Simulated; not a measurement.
# Charge state −1 of C_O in MgO (Fm-3m)

Wanted: the geometry of C_O at charge −1 in MgO (Fm-3m), and the states that it brings. We take a cell of 54 host atoms with 1 O taken out and 1 C put in.

Program: an electronic-structure code. Level of theory: plane-wave PAW DFT, r2SCAN; relaxation and single points of a defect supercell at fixed charge in a uniform background. Results are calculated unless marked as measured.

## 1. The structure

The cell holds 54 atoms: 27 Mg, 26 O and 1 C. Its edges and angles: a = 8.925 Å, b = 8.925 Å, c = 8.925 Å, α = 60.0°, β = 60.0°, γ = 60.0°. It derives from MgO (space group Fm-3m). Nearest the centre at fractional (0.500, 0.500, 0.500): C28 at 0.00 Å, Mg51 at 2.10 Å, Mg47 at 2.10 Å, Mg35 at 2.10 Å, Mg45 at 2.10 Å, Mg29 at 2.10 Å, Mg33 at 2.10 Å, O30 at 2.98 Å. The cell carries charge −1.

Coordinates:

```xyz
54
Lattice="0.0000 6.3112 6.3112 6.3112 0.0000 6.3112 6.3112 6.3112 0.0000" Properties=species:S:1:pos:R:3 pbc="T T T"
Mg    0.0000    0.0000    0.0000
O     2.1037    2.1037    2.1037
Mg    2.1037    2.1037    0.0000
O     4.2075    4.2075    2.1037
Mg    4.2075    4.2075    0.0000
O     6.3112    6.3112    2.1037
Mg    2.1037    0.0000    2.1037
O     4.2075    2.1037    4.2075
Mg    4.2075    2.1037    2.1037
O     6.3112    4.2075    4.2075
Mg    6.3112    4.2075    2.1037
O     8.4150    6.3112    4.2075
Mg    4.2075    0.0000    4.2075
O     6.3112    2.1037    6.3112
Mg    6.3112    2.1037    4.2075
O     8.4150    4.2075    6.3112
Mg    8.4150    4.2075    4.2075
O    10.5187    6.3112    6.3112
Mg    0.0000    2.1037    2.1037
O     2.1037    4.2075    4.2075
Mg    2.1037    4.2075    2.1037
O     4.2075    6.3112    4.2075
Mg    4.2075    6.3112    2.1037
O     6.3112    8.4150    4.2075
Mg    2.1037    2.1037    4.2075
O     4.2075    4.2075    6.3112
Mg    4.2075    4.2075    4.2075
C     6.3112    6.3112    6.3112
Mg    6.3112    6.3112    4.2075
O     8.4150    8.4150    6.3112
Mg    4.2075    2.1037    6.3112
O     6.3112    4.2075    8.4150
Mg    6.3112    4.2075    6.3112
O     8.4150    6.3112    8.4150
Mg    8.4150    6.3112    6.3112
O    10.5187    8.4150    8.4150
Mg    0.0000    4.2075    4.2075
O     2.1037    6.3112    6.3112
Mg    2.1037    6.3112    4.2075
O     4.2075    8.4150    6.3112
Mg    4.2075    8.4150    4.2075
O     6.3112   10.5187    6.3112
Mg    2.1037    4.2075    6.3112
O     4.2075    6.3112    8.4150
Mg    4.2075    6.3112    6.3112
O     6.3112    8.4150    8.4150
Mg    6.3112    8.4150    6.3112
O     8.4150   10.5187    8.4150
Mg    4.2075    4.2075    8.4150
O     6.3112    6.3112   10.5187
Mg    6.3112    6.3112    8.4150
O     8.4150    8.4150   10.5187
Mg    8.4150    8.4150    8.4150
O    10.5187   10.5187   10.5187
```

The host's dielectric constants go in as inputs: 3.24 for the electrons alone, 10.37 with the ions, from a response run on this crystal (DFPT, PBEsol) at that run's own cell.

The cell's shortest repeat is 8.9 Å.

The total moment is held at 1 μB.

## 2. Relaxation, r2SCAN

Each atom starts 0.05 Å or so off its site in a random direction: a symmetric start keeps its symmetry, and would miss off-centre moves and Jahn–Teller distortions. Forces are taken at one point at (¼, ¼, ¼). The cell holds 1 electron more than the neutral one, with a uniform background that keeps it neutral on the whole. The electron count is odd, so at least one spin is unpaired; this run locks the moment at 1 μB.

qm1_M1.relax/input.yaml

```yaml
crystal:
  lattice:
    - [0.0, 2.10374764, 2.10374764]
    - [2.10374764, 0.0, 2.10374764]
    - [2.10374764, 2.10374764, 0.0]
  atoms:
    - { symbol: Mg, position: [0.0, 0.0, 0.0] }
    - { symbol: O, position: [0.5, 0.5, 0.5] }
  supercell: [3, 3, 3]
  defects: [{ substitution: { at: 27, symbol: C } }]
total_charge: -1
basis:
  ecutwfc: 500
  xc_grid: 2
hamiltonian:
  xc: r2scan
  pseudopotentials: { kind: paw, paw: { folder: soft_1 } }
kpoints:
  mp_grid: { grid: [1, 1, 1], shift: [0.25, 0.25, 0.25] }
magnetization:
  spin_polarized: true
  initial_magnetization: 1
  spin_locking: { lock_magnetization: hard }
scf:
  occupations: { method: fixed }
  max_iter: 80
output:
  forces: true
  charged_corrections: { epsilon: 3.24, static_epsilon: 10.37 }
relax:
  f_tol: 0.02
  max_steps: 80
  random_displacement: { amplitude: 0.05, seed: 6730 }
checkpoint:
  write: "../qm1_M1.relax.run"
  compress: false
  write_wavefunctions: true
  write_every: 100000
```

The run is started by

```bash
> dft run input.yaml --threads 4 --pin off --max-ram 15073MiB --backend cpu --events-out ev --progress --plain --runs-dir out
```

Numbers of over 12 decimals in the logs are rounded to 6 here.

Output:

```text
[... repeated set-up lines and file paths are left out, and long positions are rounded to six places ...]
Warning: This run holds its total moment fixed (magnetization.spin_locking.lock_magnetization: hard) and mixes its density by anderson or broyden (scf.mixing.algorithm, typed or taken by auto). [...]
Engine: dft, aarch64-unknown-linux-gnu
Pseudopotentials: kind: paw
Pseudopotential: Mg, paw, valence charge 10, recommended cutoff 500 eV (meta_gga), soft_1/Mg.paw
Pseudopotential: O, paw, valence charge 6, recommended cutoff 500 eV (meta_gga), soft_1/O.paw
Pseudopotential: C, paw, valence charge 4, recommended cutoff 500 eV (meta_gga), soft_1/C.paw
Functional definition: r2SCAN
  parameter k0 = 0.174
  parameter k1 = 0.065
  parameter a1 = 4.9479
  exchange = r2scan_x(k0 = k0, k1 = k1, a1 = a1)
  correlation = r2scan_c
Crystal: 54 atoms, lattice volume = 502.776 Å³
Basis set: ecut = 500 eV, 12675 PW (Γ), exchange–correlation on 144×144×144 points (8 copies of the dense FFT grid, shifted against one another)
Bands: 270, of which v1, the nominal top of the filled ones, is band 216 counted from 1 (215 counted from 0)
Symmetry: 1 space group operations
k-points: 1
Non-local potential: Mg, projectors of the file, l = 0: 3, l = 1: 2, l = 2: 1
Non-local potential: O, projectors of the file, l = 0: 2, l = 1: 2, l = 2: 1
Non-local potential: C, projectors of the file, l = 0: 2, l = 1: 2, l = 2: 1
PAW form: soft (Blöchl's): semilocal exchange-correlation on the pseudo side does not see the compensation charge
PAW frozen core: Mg, regenerated for the run's functional (the file was generated under x = pbe(κ = 0.804, μ = 0.219515), c = pbe(β = 0.066725))
PAW frozen core: O, regenerated for the run's functional (the file was generated under x = pbe(κ = 0.804, μ = 0.219515), c = pbe(β = 0.066725))
PAW frozen core: C, regenerated for the run's functional (the file was generated under x = pbe(κ = 0.804, μ = 0.219515), c = pbe(β = 0.066725))
PAW one-centre angular grid: Mg, 302 points (default); XC on 224 Gauss nodes
PAW one-centre angular grid: O, 302 points (default); XC on 160 Gauss nodes
PAW one-centre angular grid: C, 302 points (default); XC on 219 of its mesh's 2255 points in the sphere
Initial density: superposition of atomic densities (chi_scale 0.1, normalization cell, long waves kept (reshape's long-wave potential 0.31 eV rms))
Starting moments: Σ|m| = 1 μB on 54 of 54 sites
Initial wavefunctions: pseudopotential atomic-orbital guess
Functional: x = r2scan, c = r2scan; τ floored in thin density (d = 2e-4 eV/Å³)
SCF iter   1: F=—  HF=-67115.236467 eV  |F-HF|=—  |Δ(HF+E_count)|=         —  Δρ=4.71e-2 (↑4.34e-2 ↓4.71e-2)  dr2=5.60e1  dr2_τ=7.68e-1  dr2_m=1.06e-1  M=1.000 μB ∫|m|=1.042 μB  β_m=1.20  ethr=3.10e-3  ⟨swp⟩=6.0  Hψ=1558  notcnv=0  defer=104
preconditioner: auto → Resta (q_TF=auto, 2.659 Å⁻¹)  ε∞=3.1  [insulator: Δε(μ)=0.056 eV  Ē_g=16.920 eV  n_scr=168 (ndim 8)  ℏωp=24.3 eV  f_vac=0.000  ε∞_Penn≈3.1]
spin=Collinear: Resta preconditioning applied to the charge; magnetization (m = ρ↑ − ρ↓) channel mixes plain (no charge-response kernel on spin).
SCF iter   2: F=—  HF=-67113.632618 eV  |F-HF|=—  |Δ(HF+E_count)|=    1.60e0  Δρ=2.91e-2 (↑2.91e-2 ↓2.81e-2)  dr2=1.48e1  dr2_τ=1.86e-1  dr2_m=3.23e-1  M=1.000 μB ∫|m|=1.248 μB  β_m=1.20  ethr=3.10e-3  ⟨swp⟩=3.0  Hψ=752  notcnv=0  defer=101  κ⁻¹=1.0e0(r=1)
SCF iter   3: F=—  HF=-67115.519650 eV  |F-HF|=—  |Δ(HF+E_count)|=    1.89e0  Δρ=1.68e-2 (↑1.62e-2 ↓1.68e-2)  dr2=4.03e0  dr2_τ=5.42e-2  dr2_m=1.02e-1  M=1.000 μB ∫|m|=1.298 μB  β_m=1.20  ethr=3.10e-3  ⟨swp⟩=2.5  Hψ=744  notcnv=0  defer=105  κ⁻¹=1.4e-1(r=2)
SCF iter   4: F=—  HF=-67116.846697 eV  |F-HF|=—  |Δ(HF+E_count)|=    1.33e0  Δρ=9.25e-3 (↑9.25e-3 ↓8.54e-3)  dr2=1.16e0  dr2_τ=1.95e-2  dr2_m=7.83e-3  M=1.000 μB ∫|m|=1.218 μB  β_m=1.20  ethr=9.34e-4  ⟨swp⟩=2.0  Hψ=743  notcnv=0  defer=105  κ⁻¹=2.6e-2(r=3)
SCF iter   5: F=—  HF=-67117.455075 eV  |F-HF|=—  |Δ(HF+E_count)|=   6.08e-1  Δρ=3.76e-3 (↑3.53e-3 ↓3.76e-3)  dr2=1.57e-1  dr2_τ=2.86e-3  dr2_m=2.58e-3  M=1.000 μB ∫|m|=1.170 μB  β_m=1.20  ethr=2.69e-4  ⟨swp⟩=2.5  Hψ=808  notcnv=0  defer=105  κ⁻¹=4.5e-3(r=4)
SCF iter   6: F=—  HF=-67117.506419 eV  |F-HF|=—  |Δ(HF+E_count)|=   5.13e-2  Δρ=1.97e-3 (↑1.74e-3 ↓1.97e-3)  dr2=3.43e-2  dr2_τ=6.37e-4  dr2_m=1.30e-3  M=1.000 μB ∫|m|=1.157 μB  β_m=1.20  ethr=3.64e-5  ⟨swp⟩=2.5  Hψ=617  notcnv=0  defer=105  κ⁻¹=9.3e-4(r=5)
SCF iter   7: F=—  HF=-67117.518319 eV  |F-HF|=—  |Δ(HF+E_count)|=   1.19e-2  Δρ=8.19e-4 (↑7.24e-4 ↓8.19e-4)  dr2=7.49e-3  dr2_τ=7.76e-5  dr2_m=1.56e-4  M=1.000 μB ∫|m|=1.161 μB  β_m=1.20  ethr=7.97e-6  ⟨swp⟩=3.0  Hψ=767  notcnv=0  defer=105  κ⁻¹=1.2e-4(r=6)
SCF iter   8: F=—  HF=-67117.522869 eV  |F-HF|=—  |Δ(HF+E_count)|=   4.55e-3  Δρ=5.82e-4 (↑3.95e-4 ↓5.82e-4)  dr2=3.36e-3  dr2_τ=2.20e-5  dr2_m=8.15e-5  M=1.000 μB ∫|m|=1.161 μB  β_m=1.20  ethr=1.74e-6  ⟨swp⟩=2.0  Hψ=725  notcnv=0  defer=105  κ⁻¹=3.2e-5(r=7)
SCF iter   9: F=—  HF=-67117.524511 eV  |F-HF|=—  |Δ(HF+E_count)|=   1.64e-3  Δρ=4.44e-4 (↑2.92e-4 ↓4.44e-4)  dr2=2.17e-3  dr2_τ=5.30e-6  dr2_m=3.56e-5  M=1.000 μB ∫|m|=1.158 μB  β_m=1.20  ethr=7.79e-7  ⟨swp⟩=2.0  Hψ=616  notcnv=0  defer=105  κ⁻¹=5.5e-6(r=8)
SCF iter  10: F=—  HF=-67117.524961 eV  |F-HF|=—  |Δ(HF+E_count)|=   4.50e-4  Δρ=3.58e-4 (↑2.33e-4 ↓3.58e-4)  dr2=1.51e-3  dr2_τ=1.75e-6  dr2_m=2.28e-5  M=1.000 μB ∫|m|=1.158 μB  β_m=1.20  ethr=5.03e-7  ⟨swp⟩=3.0  Hψ=618  notcnv=0  defer=105  κ⁻¹=5.8e-6(r=8)
SCF iter  11: F=—  HF=-67117.525049 eV  |F-HF|=—  |Δ(HF+E_count)|=   8.86e-5  Δρ=2.46e-4 (↑1.76e-4 ↓2.46e-4)  dr2=7.57e-4  dr2_τ=2.34e-6  dr2_m=1.00e-5  M=1.000 μB ∫|m|=1.158 μB  β_m=1.20  ethr=3.49e-7  ⟨swp⟩=3.0  Hψ=787  notcnv=0  defer=105  κ⁻¹=1.7e-5(r=8)
SCF iter  12: F=—  HF=-67117.525039 eV  |F-HF|=—  |Δ(HF+E_count)|=   1.04e-5  Δρ=1.33e-4 (↑1.13e-4 ↓1.33e-4)  dr2=1.86e-4  dr2_τ=2.43e-6  dr2_m=3.12e-6  M=1.000 μB ∫|m|=1.159 μB  β_m=1.20  ethr=1.76e-7  ⟨swp⟩=3.0  Hψ=1004  notcnv=0  defer=105  κ⁻¹=2.1e-5(r=8)
SCF iter  13: F=—  HF=-67117.525087 eV  |F-HF|=—  |Δ(HF+E_count)|=   4.86e-5  Δρ=6.45e-5 (↑6.45e-5 ↓5.38e-5)  dr2=4.82e-5  dr2_τ=5.96e-7  dr2_m=1.91e-6  M=1.000 μB ∫|m|=1.158 μB  β_m=1.20  ethr=4.32e-8  ⟨swp⟩=2.0  Hψ=873  notcnv=0  defer=105  κ⁻¹=1.3e-4(r=8)
SCF iter  14: F=—  HF=-67117.525101 eV  |F-HF|=—  |Δ(HF+E_count)|=   1.39e-5  Δρ=3.78e-5 (↑2.72e-5 ↓3.78e-5)  dr2=1.52e-5  dr2_τ=9.66e-8  dr2_m=4.03e-7  M=1.000 μB ∫|m|=1.158 μB  β_m=1.20  ethr=1.12e-8  ⟨swp⟩=2.0  Hψ=838  notcnv=0  defer=105  κ⁻¹=3.5e-4(r=8)
[...]
SCF iter   5: F=—  HF=-67118.734643 eV  |F-HF|=—  |Δ(HF+E_count)|=   1.65e-4  Δρ=3.45e-5 (↑2.93e-5 ↓3.45e-5)  dr2=1.53e-5  dr2_τ=2.01e-7  dr2_m=1.13e-6  M=1.000 μB ∫|m|=1.176 μB  β_m=1.20  ethr=1.15e-7  ⟨swp⟩=3.0  Hψ=1005  notcnv=0  defer=104  κ⁻¹=2.9e-5(r=4)
SCF iter   6: F=—  HF=-67118.735214 eV  |F-HF|=—  |Δ(HF+E_count)|=   5.71e-4  Δρ=2.87e-5 (↑2.11e-5 ↓2.87e-5)  dr2=5.97e-6  dr2_τ=5.35e-8  dr2_m=3.30e-7  M=1.000 μB ∫|m|=1.176 μB  β_m=1.20  ethr=3.54e-9  ⟨swp⟩=2.0  Hψ=837  notcnv=0  defer=92  κ⁻¹=2.7e-5(r=5)
SCF iter   7: F=—  HF=-67118.735222 eV  |F-HF|=—  |Δ(HF+E_count)|=   7.91e-6  Δρ=1.69e-5 (↑1.19e-5 ↓1.69e-5)  dr2=2.01e-6  dr2_τ=1.89e-8  dr2_m=7.63e-8  M=1.000 μB ∫|m|=1.176 μB  β_m=1.20  ethr=1.38e-9  ⟨swp⟩=3.0  Hψ=925  notcnv=0  defer=92  κ⁻¹=1.2e-5(r=6)
SCF iter   8: F=—  HF=-67118.735224 eV  |F-HF|=—  |Δ(HF+E_count)|=   2.17e-6  Δρ=7.28e-6 (↑5.09e-6 ↓7.28e-6)  dr2=3.58e-7  dr2_τ=5.39e-9  dr2_m=2.09e-8  M=1.000 μB ∫|m|=1.176 μB  β_m=1.20  ethr=4.67e-10  ⟨swp⟩=3.0  Hψ=917  notcnv=0  defer=92  κ⁻¹=8.0e-6(r=7)
SCF iter   9: F=—  HF=-67118.735225 eV  |F-HF|=—  |Δ(HF+E_count)|=   5.48e-7  Δρ=3.04e-6 (↑2.06e-6 ↓3.04e-6)  dr2=5.98e-8  dr2_τ=5.32e-10  dr2_m=4.10e-9  M=1.000 μB ∫|m|=1.176 μB  β_m=1.20  ethr=2.32e-11  ⟨swp⟩=2.0  Hψ=1863  notcnv=0  κ⁻¹=7.9e-6(r=8)
SCF iter  10: F=—  HF=-67118.735225 eV  |F-HF|=—  |Δ(HF+E_count)|=   7.03e-8  Δρ=2.11e-6 (↑1.32e-6 ↓2.11e-6)  dr2=3.00e-8  dr2_τ=2.37e-10  dr2_m=1.63e-9  M=1.000 μB ∫|m|=1.176 μB  β_m=1.20  ethr=1.39e-11  ⟨swp⟩=4.0  Hψ=1528  notcnv=0  κ⁻¹=1.0e-5(r=8)
SCF iter  11: F=-67118.735225 eV  HF=-67118.735225 eV  |F-HF|=2.04e-10  |Δ(HF+E_count)|=   4.00e-8  Δρ=7.81e-7 (↑5.74e-7 ↓7.81e-7)  dr2=5.92e-9  dr2_τ=2.89e-11  dr2_m=2.47e-10  M=1.000 μB ∫|m|=1.176 μB  ethr=6.97e-12  ⟨swp⟩=4.0  Hψ=1459  notcnv=0
SCF 8 converged in 11 iterations: F = -67118.735225 eV  dr2 = 5.92e-9
relax step   8: F+E_penalty+E_count = -67118.73522499 eV  Δ(F+E_penalty+E_count) = -2.716e-4 eV  max|allowed force component| = 7.053e-3 eV/Å  Δτ_max = 0.0056 Å  (11 SCF iters, accepted)
NSCF: frozen V_eff on 1 k-points
the band table was solved once a step of the walk had ended and its energy, with any forces and stress, was formed, with the checks that follow a solve (2216 applications of the Hamiltonian). They found nothing against the state; [...]
iter 1 solved again at ethr=1.37e-12 eV; its pass at ethr=3.10e-3 eV (dr2=5.92e-9 eV) is discarded
SCF iter   1: F=—  HF=-67118.735225 eV  |F-HF|=—  |Δ(HF+E_count)|=         —  Δρ=7.81e-7 (↑5.74e-7 ↓7.81e-7)  dr2=5.92e-9  dr2_τ=2.89e-11  dr2_m=2.46e-10  M=1.000 μB ∫|m|=1.176 μB  β_m=1.20  ethr=1.37e-12  ⟨swp⟩=2.0  Hψ=1655  notcnv=0
SCF iter   2: F=-67118.735225 eV  HF=-67118.735225 eV  |F-HF|=1.60e-10  |Δ(HF+E_count)|=   1.14e-9  Δρ=6.97e-7 (↑4.66e-7 ↓6.97e-7)  dr2=4.37e-9  dr2_τ=1.46e-11  dr2_m=1.20e-10  M=1.000 μB ∫|m|=1.176 μB  ethr=1.37e-12  ⟨swp⟩=2.5  Hψ=958  notcnv=0
SCF 9 converged in 2 iterations: F = -67118.735225 eV  dr2 = 4.37e-9
NSCF: frozen V_eff on 1 k-points
the band table was solved once a step of the walk had ended and its energy, with any forces and stress, was formed, with the checks that follow a solve (1554 applications of the Hamiltonian). They found nothing against the state; [...]
SCF converged after 2 iterations
Stability not checked: this state was not tested for a lower state beside it, because the mixer in use, unlike msr1, does not test its closes by its own steps (another_mixer; see scf.mixing.algorithm and scf.lower_state_search)
Magnetization: 1.0000 μB (216.0000 up, 215.0000 down)
Absolute magnetization: 1.1684 μB (∫|ρ↑−ρ↓|, with the PAW one-centre terms)
Spin contamination: 0.0067 ħ² per cell (⟨S²⟩ above its minimum at these occupations)
Per-site moments (μB) at R_I (Å): [(-1.1843509977892887e-5, 0.865542), (-0.000366867, 0.865623), (-3.072474285507019e-5, 0.845236), [... 51 left out ...]
Free energy (F): -67118.735225 eV
Harris-Foulkes:  -67118.735225 eV  (|F-HF|=1.60e-10)
Internal energy: -67118.735225 eV  (E = F + TS)
E sigma→0 (E₀):  -67118.735225 eV
Fermi energy:    10.537895 (↑ 10.291483, ↓ 10.537895) eV
--- Per-component energies (eV) ---
  E_band       = -8413.410223
  E_kinetic    = 6541.039226
  E_local      = -45640.360926  (includes V_loc(G=0)·N_el)
  E_nonlocal   = 6635.305102
  E_hartree    = 15182.950798
  E_xc         = -2651.115685
  E_vxc        = -3814.428701  (∫ρ·V_xc dr)
  E_paw        = -12604.355086  (= ΣΔE_a)
  E_vpaw       = -2742.791175  (= ΣTr[D̂ρ^β])
  E_aug_tail   = 0.007401  (compensation charges beyond the density's cutoff)
  E_vtau       = 241.917355  (kinetic-family band-sum trace: ∫τ·v_τ [+ j·A + Jᵃ·Aᵃ] dr)
  E_ewald      = -34580.643196
  E_core_change = -1.562861  (= ΣΔE_core)
  E_smearing   = -0.000000  (= −TS)
  E_closure    = 0.000000  (closes the sum)
  E_deformation_potential = -18.385207  (in the stress; not in F)
  Σ components = -67118.735225   (vs F -67118.735225, Δ=0.00e0)
--- Forces (eV/Å), atoms counted from 1 ---
  atom   1  Mg     0.00185059    -0.00021677     0.00055230
  atom   2  O      0.00083614    -0.00027502    -0.00080391
  [... 9 atoms left out ...]
  atom  12  O      0.00098749    -0.00458868     0.00045812
  [... 15 atoms left out ...]
  atom  28  C     -0.00143509    -0.00085224    -0.00119194
  atom  29  Mg     0.00470164     0.00212624    -0.00070878
  atom  30  O      0.00089228    -0.00120308     0.00163081
  [... 1 atom left out ...]
  atom  32  O      0.00228724    -0.00065355     0.00112743
  atom  33  Mg    -0.00283666    -0.00106276     0.00424788
  [... 1 atom left out ...]
  atom  35  Mg     0.00805233     0.00314041    -0.00151440
  [... 9 atoms left out ...]
  atom  45  Mg    -0.00591165    -0.00401786     0.00352200
  [... 1 atom left out ...]
  atom  47  Mg     0.00432249    -0.00280209    -0.00168151
  [... 3 atoms left out ...]
  atom  51  Mg    -0.00339538    -0.00255849     0.00155847
  [... 3 atoms left out ...]
  max |Σ_I F_I| component: 5.41e-2 eV/Å
--- Charged-cell corrections in eV (Makov–Payne, q = -1.000 e, ε = 10.370) ---
  F (periodic)     = -67118.735225  (uncorrected; the corrections below are reported, never added to it)
  E_corr1          = +0.252188  (monopole, q²α_M/2εL)
  F Makov-Payne    = -67118.483037  (F + E_corr1; no measured alignment; for a localised charge, not one spread in a band: unchecked)
  no potential alignment in this run, which stands beside a crystal: run the host's input off dft write-host-input, and read the two finished runs by dft place-levels (neither reads a slab, a wire or a sheet, whose cell leaves a vacuum)
--- Band table (eV) ---
  k-point 0 ↑: bands = ["-67.4504", "-67.3728", "-67.3727", "-67.3710", [... 262 left out ...] "21.2890", "21.3312", "21.3893", "21.4572"]
  k-point 0 ↓: bands = ["-67.4504", "-67.3729", "-67.3727", "-67.3711", [... 262 left out ...] "21.3030", "21.3476", "21.4073", "21.4623"]
--- Relaxed structure (8 steps of the walk, 6 accepted, 0 SCFs on fresh bases) ---
  F+E_penalty+E_count = -67118.73522499 eV   max|allowed force component| = 7.053e-3 eV/Å
  atoms:
    - { symbol: Mg, position: [-0.001127, 0.001572, 0.000482] }
    - { symbol: O, position: [0.166028, 0.168761, 0.165832] }
    [... 9 atoms left out ...]
    - { symbol: O, position: [0.162065, 0.501542, 0.836980] }
    [... 15 atoms left out ...]
    - { symbol: C, position: [0.498899, 0.501546, 0.500521] }
    - { symbol: Mg, position: [0.332180, 0.334855, 0.662068] }
    - { symbol: O, position: [0.499216, 0.501849, 0.838141] }
    [... 1 atom left out ...]
    - { symbol: O, position: [0.498851, 0.838410, 0.164040] }
    - { symbol: Mg, position: [0.327980, 0.667475, 0.338386] }
    [... 1 atom left out ...]
    - { symbol: Mg, position: [0.333046, 0.672370, 0.662611] }
    [... 9 atoms left out ...]
    - { symbol: Mg, position: [0.664708, 0.330746, 0.338391] }
    [... 1 atom left out ...]
    - { symbol: Mg, position: [0.669788, 0.335630, 0.662675] }
    [... 3 atoms left out ...]
    - { symbol: Mg, position: [0.665547, 0.668292, 0.338946] }
    [... 3 atoms left out ...]
```

It took 4.8 min on 4 threads of Arm Neoverse V1, shared host; peak memory 2.4 GiB.

Relaxation path:

```csv
step,energy less that of the first step (eV),largest force component (eV/Å)
1,0.0000,1.4811
2,-0.8822,0.6314
3,-1.2012,0.1085
4,-1.2010,0.1564
5,-1.2088,0.0314
6,-1.1810,0.2522
7,-1.2098,0.0163
8,-1.2101,0.0071
```

Relaxation steps 4, 6 were tried and not accepted.

The atoms that moved most (Å, from the sites as typed, ahead of the random displacement, the mean shift of all atoms taken out):

```csv
atom,dx,dy,dz,length
O40,-0.050,0.050,0.000,0.071
O46,0.001,0.049,0.051,0.071
O16,0.050,-0.050,0.000,0.070
O22,-0.049,-0.001,-0.051,0.070
O10,-0.001,-0.049,-0.051,0.070
O34,0.049,0.001,0.051,0.070
Mg51,0.033,0.032,0.000,0.046
Mg29,-0.032,-0.032,0.000,0.046
```

The largest force component ends at 0.0071 eV/Å, within the tolerance of 0.02 eV/Å. The energy fell by 1.21 eV, counted from the randomly displaced start.

Neighbours of C28 at the end:

```csv
atom,distance (Å)
Mg35,2.101
Mg45,2.102
Mg47,2.102
Mg33,2.102
Mg51,2.105
Mg29,2.105
O44,3.004
O24,3.005
O12,3.005
O32,3.005
O30,3.016
O26,3.016
O34,3.045
O22,3.046
O46,3.046
O10,3.046
```

[end of part 1 of 2]

[Logs are printed without paths, hosts, clocks, repeated set-up lines and the standing remarks that a program may print on its own settings, such as how far it seeks lower states.]

[Hosts, paths, dates, database ids (printed as entryN), source tags and the programs' standing remarks are cut or masked in the printed files.]

[A defect's name tells the site on which it was built; relaxed atoms can leave that site.]

[For some hosts the program warned that the k-mesh of the response run may be too coarse for force constants and the static dielectric constant; such warnings are not shown here.]
